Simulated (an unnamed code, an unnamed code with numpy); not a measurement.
# Carriers in GaAs, part 2 of 2

Aim: where do the bands of GaAs have their extrema, how heavy are electrons and holes, and what Seebeck coefficient follows?

unnamed code; DFT LDA, scalar-relativistic, plane waves, PAW.

So far, gap on the ground-state mesh (eV): step 2 (a first look on a coarse mesh) 0.280; step 3 (relaxing the structure) 0.489; step 4 (tighter thresholds) 0.487; step 8 (effective masses) 0.487.

## Step 9: Boltzmann transport at constant relaxation time

Boltzmann transport with one relaxation time: doping only moves the chemical potential, and τ drops out of the Seebeck and Hall coefficients.

This step: DFT LDA, scalar-relativistic, plane waves, PAW (unnamed code with numpy post-processing).

Numbers from this step:

```yaml
hole_density_of_states_mass_at_300_k: 1.05 m_e, all valleys
electron_density_of_states_mass_at_300_k: 0.0502 m_e, all valleys; rough where light
gap_used: 0.4872 eV
```

Rigid bands, constant relaxation time; rows that the mesh does not resolve are left out; x, y and z agree. Transport, by row:

```
T (K)  doping (cm^-3, + holes)  mu - E_VBM (eV)  S x (uV/K)  sigma/tau x (1/(Ω m s))  kappa_e/tau x (W/(m K s))  S² sigma/tau x (W/(m K² s))  R_H, B along z (cm³/C)  Lorenz number (1e-8 V²/K²)  conductivity mass (m_e)  minority/majority carriers  mean S with tau ~ 1/DOS (uV/K)
  300                 -1.00e21            1.332         -32                  1.36e20                    9.76e14                      1.39e11                 -0.0052                        2.39                    0.207                    1.10e-24                             9.9
  300                 -3.00e20            1.129       -43.1                  5.24e19                    3.75e14                      9.73e10                 -0.0182                        2.39                    0.161                    9.60e-21                           -16.1
  300                 -1.00e20            1.009       -68.6                  2.15e19                    1.51e14                      1.01e11                 -0.0586                        2.34                    0.131                    3.10e-18                            16.5
  300                  1.00e17           0.1449       728.4                  6.93e15                    4.77e10                       3.68e9                    87.9                        2.29                    0.406                     5.00e-6                           645.8
  300                  1.00e18            0.085       530.4                  6.95e16                    4.74e11                      1.95e10                    8.78                        2.27                    0.406                     5.00e-8                           452.4
  300                  3.00e18           0.0559       436.4                  2.09e17                    1.43e12                      3.98e10                    2.91                        2.27                    0.404                     5.40e-9                           358.5
  300                  1.00e19           0.0225       335.3                  7.06e17                    4.80e12                      7.94e10                   0.862                        2.26                    0.399                    4.40e-10                           257.7
  300                  3.00e19          -0.0121       248.2                  2.18e18                    1.45e13                      1.34e11                   0.274                        2.22                    0.388                    3.90e-11                           173.2
  300                  1.00e20          -0.0608       162.9                  7.74e18                    4.69e13                      2.05e11                  0.0724                        2.02                    0.364                    1.80e-12                           111.7
  300                  3.00e20          -0.1296        84.5                  2.47e19                    1.52e14                      1.76e11                  0.0209                        2.05                    0.343                    4.10e-14                            66.9
  300                  1.00e21          -0.2886        34.5                  7.48e19                    5.44e14                      8.90e10                 0.00549                        2.43                    0.377                    2.60e-17                            14.9
  600                 -1.00e21            1.316       -60.4                  1.31e20                    1.95e15                      4.80e11                 -0.0053                        2.47                    0.215                    7.70e-13                            11.8
  600                 -3.00e20            1.115       -84.9                  5.09e19                    7.29e14                      3.66e11                 -0.0184                        2.39                    0.166                    1.20e-10                            -4.5
  600                 -1.00e20           0.9842      -119.9                  2.04e19                    3.21e14                      2.93e11                 -0.0605                        2.62                    0.138                     4.70e-9                            60.3
  600                 -3.00e19           0.8688      -121.2                  8.09e18                    1.72e14                      1.19e11                   -0.22                        3.53                    0.104                     1.50e-7                            28.6
  600                  1.00e17           0.3318       -36.8                  3.16e16                    7.23e12                     42700000                   -58.3                        38.2                        -                         0.3                          -412.2
  600                  1.00e18           0.2304       574.9                  8.05e16                    3.58e12                      2.66e10                    5.05                        7.41                    0.352                       0.006                          -279.2
  600                  3.00e18           0.1735       521.7                  2.32e17                    3.41e12                      6.33e10                    2.26                        2.44                    0.364                     6.70e-4                           198.5
  600                  1.00e19             0.11       423.3                  7.73e17                    8.49e12                      1.39e11                   0.694                        1.83                    0.364                     5.90e-5                             336
  600                  3.00e19           0.0496       330.1                  2.33e18                    2.48e13                      2.54e11                   0.229                        1.77                    0.362                     6.10e-6                           272.2
  600                  1.00e20          -0.0247       229.5                  7.90e18                    8.39e13                      4.16e11                  0.0659                        1.77                    0.357                     4.30e-7                           184.1
  600                  3.00e20          -0.1137       141.6                  2.39e19                    2.69e14                      4.80e11                  0.0205                        1.87                    0.353                     2.60e-8                           109.5
  600                  1.00e21          -0.2802        68.9                  7.41e19                    9.99e14                      3.52e11                  0.0056                        2.25                     0.38                    3.10e-10                            38.2
  900                 -1.00e21            1.292       -89.8                  1.27e20                    2.79e15                      1.02e12                -0.00538                        2.45                    0.223                     1.00e-8                             8.5
  900                 -3.00e20            1.087      -125.6                  4.83e19                    1.07e15                      7.62e11                 -0.0189                        2.47                    0.175                     4.70e-7                            20.5
  900                 -1.00e20            0.943      -164.2                  1.92e19                    4.93e14                      5.19e11                 -0.0627                        2.85                    0.146                     9.00e-6                            38.6
  900                 -3.00e19            0.806      -179.4                  7.38e18                    2.49e14                      2.37e11                  -0.231                        3.75                    0.115                     1.70e-4                           -12.5
  900                 -1.00e19           0.6792      -184.8                  3.15e18                    1.12e14                      1.08e11                  -0.697                        3.96                   0.0897                      0.0027                           -73.1
  900                 -3.00e18           0.5521        -220                  1.18e18                    4.73e13                      5.69e10                   -2.14                        4.47                        -                       0.044                            -142
  900                 -1.00e18           0.4737      -229.6                  5.70e17                    4.31e13                      3.01e10                   -4.39                         8.4                        -                        0.28                          -199.4
  900                 -1.00e17           0.4261      -175.6                  3.75e17                    5.36e13                      1.15e10                   -5.99                        15.9                        -                        0.88                          -239.6
  900                  1.00e17           0.4153      -149.5                  3.46e17                    5.69e13                       7.72e9                   -6.18                        18.3                        -                        0.88                          -249.2
  900                  1.00e18           0.3715        23.2                  2.78e17                    6.79e13                       1.49e8                   -5.26                        27.1                        -                        0.29                          -286.9
  900                  3.00e18           0.3083       326.3                  3.24e17                    6.01e13                      3.46e10                  -0.871                        20.6                        -                        0.06                          -320.6
  900                  1.00e19           0.2183       437.7                  8.04e17                    3.47e13                      1.54e11                    0.49                         4.8                    0.353                       0.006                          -172.9
  900                  3.00e19           0.1307       371.7                  2.33e18                    4.36e13                      3.22e11                   0.206                        2.08                    0.362                     6.60e-4                           166.3
  900                  1.00e20           0.0276       272.8                  7.76e18                    1.24e14                      5.78e11                  0.0622                        1.78                    0.363                     5.20e-5                           212.1
  900                  3.00e20          -0.0846       183.2                  2.32e19                    3.84e14                      7.77e11                    0.02                        1.85                    0.365                     4.10e-6                           141.4
  900                  1.00e21          -0.2659       101.1                  7.26e19                    1.39e15                      7.41e11                 0.00553                        2.12                    0.388                     1.20e-7                            62.6
```

Mean of the diagonal. Table of Seebeck coefficient by p-type doping:

```csv
p-type doping (cm^-3),300 K (μV/K),600 K (μV/K),900 K (μV/K)
1.0e17,728,-36.8,-150
1.0e18,530,575,23.2
3.0e18,436,522,326
1.0e19,335,423,438
3.0e19,248,330,372
1.0e20,163,230,273
3.0e20,84.5,142,183
1.0e21,34.5,68.9,101
```

Density of states against energy, zero at the valence-band maximum; read off at these points:

```csv
energy (eV),density of states (states/eV/cell)
-1.50,1.21
-1.48,1.33
-1.40,1.25
-1.32,1.27
-1.30,1.18
-1.20,1.20
-1.10,0.954
-1.00,0.74
-0.90,0.592
-0.80,0.604
-0.70,0.539
-0.62,0.508
-0.60,0.394
-0.50,0.326
-0.40,0.309
-0.34,0.324
-0.30,0.288
-0.20,0.199
-0.10,0.157
0.00,0.015
0.10,0
0.20,0
0.30,0
0.40,0
0.50,0
0.60,0.00300
0.70,0.00200
0.80,0.001
0.90,0.007
1.00,0.036
1.10,0.08
1.20,0.0750
1.30,0.185
1.40,0.286
1.50,0.494
1.60,0.573
1.70,0.654
1.80,0.837
1.90,0.931
```

The hot, lightly doped rows show conduction by both carriers. Its onset is set by the gap, which a semilocal level does not get right.

Settings: bands on 16×16×16 points, 940 star functions (5 a point), sums on 99×99×99; no shift of the gap.

The thermal density-of-states mass of electrons, 0.050 mₑ, differs from 0.028 mₑ from the curvature and the valley count: the sum on the mesh is rough for so light a band.

## Step 10: What came out

| Quantity | Value |
| --- | --- |
| gap | 0.487 eV, direct |
| valence-band maximum | k = (0, 0, 0) |
| conduction-band minimum | k = (0, 0, 0) |
| electron masses (mₑ) | 0.0282, 0.0282, 0.0282 |
| hole masses along [100], from the top branch down (mₑ) | 0.331, 0.331, 0.0281 |
| hole masses along [111], from the top branch down (mₑ) | 0.781, 0.781, 0.0257 |
| Seebeck coefficient at 300 K, p-type 1e19 cm⁻³ (x, y, z) | 335, 335, 335 µV/K |

What this shows: GaAs has a direct gap of 0.49 eV at this level, from k = (0, 0, 0) to k = (0, 0, 0), with conductivity masses of 0.028 mₑ (from the curvature) for electrons and 0.41 mₑ (thermal average) for holes. The conduction valley is nearly isotropic. It turns non-parabolic quickly (2 per eV), so the mass rises with filling. The valence top is 3-fold degenerate, so holes have several branches whose masses depend on direction. Spin–orbit coupling, left out here, would split a branch off, which lowers the hole density of states and the p-type Seebeck coefficient. At 1e20 cm⁻³ and 300 K the power factor over τ is larger for holes, by a factor of 2.0; equal relaxation times are assumed, which favours heavy bands. At low doping and high temperature, carriers excited across this gap cut the Seebeck coefficient and raise the Lorenz number. Between 1e17 and 1e18 cm⁻³ the Seebeck coefficient of holes falls by 198 µV/K, the (k/e) ln 10 = 198 µV/K a decade of a non-degenerate gas. At 300 K and 1e18 cm⁻³ the holes give a Lorenz number of 2.27e-8 V²/K², against 1.86e-8 for one parabolic band: non-parabolic or further bands raise it, and so does an edge that the interpolation resolves poorly, so the value is rough. Semilocal functionals usually give gaps that are too small, and light masses that are too light along with them. Spin–orbit coupling is left out, which can shift and split bands of the heavier elements.

Computed beside measured:

```
                  quantity  measured              LDA
band gap (direct gap) (eV)     1.418  0.49 (-0.93 eV)
```

Measured values from arxiv:0805.2212 (2008).

How well it matches: The band gap is off by -0.93 eV: a clear miss. Local and semilocal functionals usually give gaps below the measured ones. An optical gap can lie under the band gap by the exciton's binding. Zero-point and thermal motion shift the measured gap.

Wall times in the study that this comes from, which may hold more runs than are used here (unnamed code, LDA, GaAs, 2 atoms, cutoff 420 eV), all on 1 × NVIDIA GB200 with 16 threads of Arm Neoverse V2, shared host:

| run | k-mesh | dense mesh | runs | wall time |
| --- | --- | --- | --- | --- |
| SCF | 6×6×6 | – | 1 | 2.5 s |
| cell relaxation | 12×12×12 | – | 2 | 2.8 to 3.1 s each |
| SCF, dense-mesh levels and bands, from a saved state | 12×12×12 | 16×16×16 | 1 | 2.5 s |
| SCF and states at listed k-points, from a saved state | 12×12×12 | – | 3 | 1.6 to 2.3 s each |

[Launcher and loader lines and one remark on files are left out of these logs.]

[Logs are printed without paths, hosts, clocks, repeated set-up lines and the standing remarks that a program may print on its own settings, such as how far it seeks lower states.]

[Hosts, paths, dates, database ids (printed as entryN), source tags and the programs' standing remarks are cut or masked in the printed files.]
